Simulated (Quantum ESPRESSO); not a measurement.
# Monolayer H-MoTe2: surface electronic structure, part 2 of 5

Wanted: the bands by layer, the work function or ionisation potential, and valence spectra of monolayer H-MoTe2. Spin–orbit coupling is left out of the bands unless a step names it.

What experiments report for this system:
- Band energy, valence band maximum at K minus valence band top at Gamma: 0.615 eV (ARPES (He I, 21.2 eV); pristine exfoliated monolayer, measured at 30-40 K). “Direct Measurement of the Electronic Structure and band gap nature of atomic-layer-thick 2H-MoTe2”, 2020, arxiv:2001.05894.

Quantum ESPRESSO 7.5; DFT, PBEsol, plane waves, ultrasoft GBRV pseudopotentials, scalar-relativistic.

So far: The structure; Projected DOS and spectra.

## (3) Relaxation

System of this step: Te2Mo. The cell holds 3 atoms: 2 Te and 1 Mo. Cell: a = 3.518 Å, b = 3.518 Å, c = 18.605 Å, α = 90.0°, β = 90.0°, γ = 120.0°. It derives from Te2Mo. How the cell was made: sheets cut from a layered crystal; 1 sheet. Regions: L1, 1 atom (1 Te); L2, 1 atom (1 Mo); L3, 1 atom (1 Te). Vacuum lies along c.

The cut or typed positions aren't at rest, and spectra shift with geometry, so the relaxation comes first. A dispersion term is on.

File relax.in:

```
&control
  calculation = 'relax'
  prefix = 'pes'
  outdir = './tmp'
  pseudo_dir = './pp'
  tprnfor = .true.
  nstep = 45
  forc_conv_thr = 0.00117
/
&system
  ibrav = 0
  nat = 3
  ntyp = 2
  ecutwfc = 40.0
  ecutrho = 200.0
  occupations = 'smearing'
  nbnd = 21
  smearing = 'fd'
  degauss = 0.00147
  vdw_corr = 'dft-d3'
  dftd3_version = 4
/
&electrons
  conv_thr = 1.8e-08
  mixing_beta = 0.3
  electron_maxstep = 120
  mixing_mode = 'local-TF'
/
&ions
/
ATOMIC_SPECIES
Te 127.6000 te_pbesol_v1.uspp.F.UPF
Mo 95.9500 mo_pbesol_v1.uspp.F.UPF
CELL_PARAMETERS angstrom
 3.518200000 0.000000000 0.000000000
 -1.759100000 3.046850576 0.000000000
 0.000000000 0.000000000 18.605188800
ATOMIC_POSITIONS crystal
Te 0.666666667 0.333333333 0.596886649
Mo 0.333333333 0.666666667 0.500000000
Te 0.666666667 0.333333333 0.403113351
K_POINTS automatic
6 6 1 0 0 0
```

The run is started by

```console
$ OMP_NUM_THREADS=1 mpirun -n 4 pw.x -nk 4 -in relax.in > relax.out
```

Log:

```text
[banner, memory and clock lines left out]
Program PWSCF v.7.5 starts

          URL

     Message from routine setup:
     using ibrav=0 with symmetry is DISCOURAGED, use correct ibrav instead

     G-vector sticks info

     bravais-lattice index     =            0
     lattice parameter (alat)  =       6.6484  a.u.
     unit-cell volume          =    1345.8677 (a.u.)^3
     number of atoms/cell      =            3
     number of atomic types    =            2
     number of electrons       =        26.00
     number of Kohn-Sham states=           21
     kinetic-energy cutoff     =      40.0000  Ry
     charge density cutoff     =     200.0000  Ry
     scf convergence threshold =      1.8E-08
     mixing beta               =       0.3000
     number of iterations used =            8  local-TF  mixing
     energy convergence thresh.=      1.0E-04
     force convergence thresh. =      1.2E-03
     Exchange-correlation= SLA  PW   PSX  PSC
                           (   1   4  10   8   0   0   0)
     nstep                     =           45

     celldm(1)=   6.648434  celldm(2)=   0.000000  celldm(3)=   0.000000
     celldm(4)=   0.000000  celldm(5)=   0.000000  celldm(6)=   0.000000

     crystal axes: (cart. coord. in units of alat)
               a(1) = (   1.000000   0.000000   0.000000 )
               a(2) = (  -0.500000   0.866025   0.000000 )
               a(3) = (   0.000000   0.000000   5.288269 )

     reciprocal axes: (cart. coord. in units 2 pi/alat)
               b(1) = (  1.000000  0.577350 -0.000000 )
               b(2) = (  0.000000  1.154701  0.000000 )
               b(3) = (  0.000000 -0.000000  0.189098 )

     PseudoPot. # 1 for Te read from file:
     ./pp/te_pbesol_v1.uspp.F.UPF
     Pseudo is Ultrasoft + core correction, Zval =  6.0
     Generated by new atomic code, or converted to UPF format
     Using radial grid of  891 points,  5 beta functions with:
                l(1) =   0
                l(2) =   0
                l(3) =   1
                l(4) =   1
                l(5) =   2
     Q(r) pseudized with  6 coefficients,  rinner =    1.800   1.800   1.800
                                                       1.800   1.800

     PseudoPot. # 2 for Mo read from file:
     ./pp/mo_pbesol_v1.uspp.F.UPF
     Pseudo is Ultrasoft + core correction, Zval = 14.0
     Generated by new atomic code, or converted to UPF format
     Using radial grid of  889 points,  6 beta functions with:
                l(1) =   0
                l(2) =   0
                l(3) =   1
                l(4) =   1
                l(5) =   2
                l(6) =   2
     Q(r) pseudized with  6 coefficients,  rinner =    1.000   1.000   1.000
                                                       1.000   1.000

     atomic species   valence    mass     pseudopotential
     Te                6.00   127.60000     Te( 1.00)
     Mo               14.00    95.95000     Mo( 1.00)

     12 Sym. Ops. (no inversion) found

   Cartesian axes

     site n.     atom                  positions (alat units)
         1        Te     tau(   1) = (   0.5000000   0.2886751   3.1564973  )
         2        Mo     tau(   2) = (  -0.0000000   0.5773503   2.6441346  )
         3        Te     tau(   3) = (   0.5000000   0.2886751   2.1317719  )

     DFT-D3 Dispersion Correction (3-body terms):
       Reference C6 values for interpolation:

         atom   Coordination number   C6
         Mo         0.000          1691.79
         Mo         1.942          1004.01
         Mo        11.056           674.22
         Te         0.000           851.07
         Te         0.981           850.20
         Te         1.964           837.16

       Values used:

         atom   Coordination number  R0_AB[au]  C6      C8
         Te         4.698            3.676    837.16  84978.05
         Mo         7.584            3.547    674.22  77634.20
         Te         4.698            3.676    837.16  84978.05

         Molecular C6 ( Ry / a.u.^6 ) =      7025.83

     number of k points=     7  Fermi-Dirac smearing, width (Ry)=  0.0015
                       cart. coord. in units 2pi/alat
        k(    1) = (   0.0000000   0.0000000   0.0000000), wk =   0.0555556
        k(    2) = (   0.0000000   0.1924501   0.0000000), wk =   0.3333333
        k(    3) = (   0.0000000   0.3849002   0.0000000), wk =   0.3333333
        k(    4) = (   0.0000000  -0.5773503   0.0000000), wk =   0.1666667
        k(    5) = (   0.1666667   0.2886751   0.0000000), wk =   0.3333333
        k(    6) = (   0.1666667   0.4811252   0.0000000), wk =   0.6666667
        k(    7) = (   0.3333333   0.5773503   0.0000000), wk =   0.1111111

     Dense  grid:    64137 G-vectors     FFT dimensions: (  30,  30, 160)

     Smooth grid:    46179 G-vectors     FFT dimensions: (  27,  27, 144)

     Initial potential from superposition of free atoms

     starting charge      25.9986, renormalised to      26.0000

     negative rho (up, down):  2.289E-03 0.000E+00
     Starting wfcs are   21 randomized atomic wfcs

     per-process dynamical memory:    50.9 Mb

     Self-consistent Calculation

     iteration #  1     ecut=    40.00 Ry     beta= 0.30
     Davidson diagonalization with overlap
     ethr =  1.00E-02,  avg # of iterations =  6.6

     negative rho (up, down):  1.107E-03 0.000E+00

     total energy              =    -192.35382153 Ry
     estimated scf accuracy    <       0.59679264 Ry

     iteration #  2     ecut=    40.00 Ry     beta= 0.30
     Davidson diagonalization with overlap
     ethr =  2.30E-03,  avg # of iterations =  1.0

     negative rho (up, down):  2.957E-04 0.000E+00

     total energy              =    -192.33023205 Ry
     estimated scf accuracy    <       0.22423218 Ry

     iteration #  3     ecut=    40.00 Ry     beta= 0.30
     Davidson diagonalization with overlap
     ethr =  8.62E-04,  avg # of iterations =  2.6

     negative rho (up, down):  7.387E-05 0.000E+00

     total energy              =    -192.33239752 Ry
     estimated scf accuracy    <       0.03796715 Ry

     iteration #  4     ecut=    40.00 Ry     beta= 0.30
     Davidson diagonalization with overlap
     ethr =  1.46E-04,  avg # of iterations =  4.9

     negative rho (up, down):  5.784E-05 0.000E+00

     total energy              =    -192.33197687 Ry
     estimated scf accuracy    <       0.00907592 Ry

     iteration #  5     ecut=    40.00 Ry     beta= 0.30
     Davidson diagonalization with overlap
     ethr =  3.49E-05,  avg # of iterations =  3.9

     negative rho (up, down):  3.489E-05 0.000E+00

     total energy              =    -192.33248614 Ry
[...]
k = 0.3333 0.5774 0.0000 (  5775 PWs)   bands (ev):

[...]
4.7816   5.6750   5.7118   7.9512   9.0485

     the Fermi energy is     1.1087 ev

!    total energy              =    -192.33287581 Ry
[...]
smearing contrib. (-TS)   =      -0.00000000 Ry
     internal energy E=F+TS    =    -192.33287581 Ry

     The total energy is F=E-TS. E is the sum of the following terms:
     one-electron contribution =    -777.31212764 Ry
     hartree contribution      =     390.29243970 Ry
     xc contribution           =     -48.02065938 Ry
     ewald contribution        =     242.78227092 Ry
     DFT-D3 Dispersion         =      -0.07479941 Ry

     convergence has been achieved in  10 iterations

[...]
Forces acting on atoms (cartesian axes, Ry/au):

     atom    1 type  1   force =     0.00000000    0.00000000   -0.00145748
     atom    2 type  2   force =     0.00000000    0.00000000    0.00000000
     atom    3 type  1   force =     0.00000000    0.00000000    0.00145748

     Total force =     0.002061     Total SCF correction =     0.000004
     Energy error            =      1.7E-05 Ry
     Gradient error          =      1.5E-03 Ry/Bohr

     number of scf cycles    =   3
     number of bfgs steps    =   2

     energy             old  =    -192.3328591045 Ry
     energy             new  =    -192.3328758074 Ry

     CASE: energy            _new < energy            _old

     new trust radius        =       0.0049265897 bohr
     new conv_thr            =       0.0000000002 Ry

ATOMIC_POSITIONS (crystal)
Te               0.6666666670        0.3333333330        0.5965260536
Mo               0.3333333330        0.6666666670        0.5000000000
Te               0.6666666670        0.3333333330        0.4034739464

     XML data file
     NEW-OLD atomic charge density approx. for the potential

[...]
per-process dynamical memory:    75.9 Mb

     Self-consistent Calculation

[...]
Threshold (ethr) on eigenvalues was too large:
     Diagonalizing with lowered threshold

[...]
total energy              =    -192.33288291 Ry
[...]
iteration #  3     ecut=    40.00 Ry     beta= 0.30
     Davidson diagonalization with overlap
     ethr =  4.13E-09,  avg # of iterations =  1.9

[...]
total energy              =    -192.33288297 Ry
     estimated scf accuracy    <       0.00000015 Ry

     iteration #  4     ecut=    40.00 Ry     beta= 0.30
     Davidson diagonalization with overlap
     ethr =  5.80E-10,  avg # of iterations =  2.0

     negative rho (up, down):  2.268E-03 0.000E+00

     total energy              =    -192.33288298 Ry
     estimated scf accuracy    <       0.00000002 Ry

     iteration #  5     ecut=    40.00 Ry     beta= 0.30
     Davidson diagonalization with overlap
     ethr =  7.61E-11,  avg # of iterations =  2.0

     negative rho (up, down):  2.269E-03 0.000E+00

     total energy              =    -192.33288298 Ry
     estimated scf accuracy    <          7.5E-09 Ry

     iteration #  6     ecut=    40.00 Ry     beta= 0.30
     Davidson diagonalization with overlap
     ethr =  2.87E-11,  avg # of iterations =  1.0

     negative rho (up, down):  2.269E-03 0.000E+00

     total energy              =    -192.33288298 Ry
     estimated scf accuracy    <          3.2E-09 Ry

     iteration #  7     ecut=    40.00 Ry     beta= 0.30
     Davidson diagonalization with overlap
     ethr =  1.21E-11,  avg # of iterations =  1.4

     negative rho (up, down):  2.264E-03 0.000E+00

     total energy              =    -192.33288298 Ry
     estimated scf accuracy    <          1.9E-09 Ry

     iteration #  8     ecut=    40.00 Ry     beta= 0.30
     Davidson diagonalization with overlap
     ethr =  7.50E-12,  avg # of iterations =  2.0

     negative rho (up, down):  2.262E-03 0.000E+00

     total energy              =    -192.33288298 Ry
     estimated scf accuracy    <          6.5E-10 Ry

     iteration #  9     ecut=    40.00 Ry     beta= 0.30
     Davidson diagonalization with overlap
     ethr =  2.51E-12,  avg # of iterations =  1.1

     negative rho (up, down):  2.256E-03 0.000E+00

     total energy              =    -192.33288298 Ry
     estimated scf accuracy    <          3.4E-10 Ry

     iteration # 10     ecut=    40.00 Ry     beta= 0.30
     Davidson diagonalization with overlap
     ethr =  1.31E-12,  avg # of iterations =  1.0

     negative rho (up, down):  2.255E-03 0.000E+00

     End of self-consistent calculation

          k = 0.0000 0.0000 0.0000 (  5771 PWs)   bands (ev):

[...]
4.0480   4.5636   5.0463   5.5790   6.8726

          k = 0.0000 0.1925 0.0000 (  5771 PWs)   bands (ev):

[...]
4.0419   5.0354   5.5073   6.0543   7.6857

          k = 0.0000 0.3849 0.0000 (  5738 PWs)   bands (ev):

[...]
4.3066   6.0825   6.3843   6.5817   7.0600

          k = 0.0000-0.5774 0.0000 (  5770 PWs)   bands (ev):

   -60.0018 -34.1982 -34.1770 -34.0971 -10.1130  -9.8159  -4.9322  -4.0571
    -2.8022  -1.7297  -1.0608  -0.1719   0.3167   2.0863   2.3756   3.8969
     4.3527   4.5020   6.4574   7.1683   7.3469

          k = 0.1667 0.2887 0.0000 (  5739 PWs)   bands (ev):

   -60.0055 -34.1877 -34.1429 -34.0916 -11.0829 -10.4392  -3.6053  -2.7804
    -2.4684  -1.9452  -0.9349  -0.2287   0.0243   1.9180   2.4696   2.5849
     4.1354   5.8724   6.3800   6.8530   7.7766

          k = 0.1667 0.4811 0.0000 (  5748 PWs)   bands (ev):

   -60.0018 -34.1817 -34.1770 -34.1138 -10.1596  -9.8255  -4.3739  -3.7763
    -2.7005  -2.1692  -1.5578  -0.8936   0.3066   2.0930   2.4301   2.9532
     4.2694   5.4666   7.4015   7.4186   7.9413

          k = 0.3333 0.5774 0.0000 (  5775 PWs)   bands (ev):

   -60.0006 -34.1735 -34.1667 -34.1493  -9.7971  -9.5742  -4.0391  -3.8842
    -3.3209  -2.4313  -2.3665  -1.1498   0.6091   1.7384   2.4316   3.2061
     4.7873   5.6738   5.7178   7.9557   9.0514

     the Fermi energy is     1.1112 ev

!    total energy              =    -192.33288299 Ry
     estimated scf accuracy    <          3.1E-11 Ry
     smearing contrib. (-TS)   =      -0.00000000 Ry
     internal energy E=F+TS    =    -192.33288299 Ry

     The total energy is F=E-TS. E is the sum of the following terms:
     one-electron contribution =    -777.84726510 Ry
     hartree contribution      =     390.55820537 Ry
     xc contribution           =     -48.02442093 Ry
     ewald contribution        =     243.05543174 Ry
     DFT-D3 Dispersion         =      -0.07483407 Ry

     convergence has been achieved in  10 iterations

     negative rho (up, down):  2.255E-03 0.000E+00

     Forces acting on atoms (cartesian axes, Ry/au):

     atom    1 type  1   force =     0.00000000    0.00000000    0.00000190
     atom    2 type  2   force =     0.00000000    0.00000000    0.00000000
     atom    3 type  1   force =     0.00000000    0.00000000   -0.00000190

     Total force =     0.000003     Total SCF correction =     0.000003
     SCF correction compared to forces is large: reduce conv_thr to get better values
     Energy error            =      7.2E-06 Ry
     Gradient error          =      1.9E-06 Ry/Bohr

     bfgs converged in   4 scf cycles and   3 bfgs steps
     (criteria: energy <  1.0E-04 Ry, force <  1.2E-03 Ry/Bohr)

     End of BFGS Geometry Optimization

     Final energy             =    -192.3328829857 Ry

     File ./tmp/pes.bfgs deleted, as requested
Begin final coordinates

ATOMIC_POSITIONS (crystal)
Te               0.6666666670        0.3333333330        0.5965260536
Mo               0.3333333330        0.6666666670        0.5000000000
Te               0.6666666670        0.3333333330        0.4034739464
End final coordinates

     XML data file, charge density, pseudopotentials, collected wavefunctions

                                        0.00s GPU  (     284 calls)
```

Wall time 2.3 min (4 MPI ranks of Intel Xeon at 2.50GHz (Skylake/Cascade Lake), shared host).

Relaxation path:

| step | energy less that of the first step (eV) | largest force (eV/Å) |
| --- | --- | --- |
| 1 | 0.0000 | 0.0949 |
| 2 | -0.0003 | 0.0684 |
| 3 | -0.0005 | 0.0375 |
| 4 | -0.0006 | 0.0000 |

The relaxed structure:

```xyz
3
Lattice="3.5182 0.0000 0.0000 -1.7591 3.0468 0.0000 0.0000 0.0000 18.6052" Properties=species:S:1:pos:R:3
Te    1.7591    1.0156   11.0985
Mo    0.0000    2.0312    9.3026
Te    1.7591    1.0156    7.5067
```

A gap read on the k-mesh alone can miss the band edges.

This step gave:

```
free energy       : -2616.8222 eV
Fermi energy      : 1.111 eV
gap on the k-mesh : 1.129 eV
```

The relaxation ends 0.2 meV an atom lower, with a largest force of 4.9e-5 eV/Å.

(Continued in part 3 of 5.)

[Logs are printed without paths, hosts, clocks, repeated set-up lines and the standing remarks that a program may print on its own settings, such as how far it seeks lower states.]

[Hosts, paths, dates, database ids (printed as entryN), source tags and the programs' standing remarks are cut or masked in the printed files.]

[Maps of the electrostatic potential energy from the unnamed code leave out the sawtooth potential of an applied field or a dipole correction, so their vacuum need not be flat; work functions include it.]
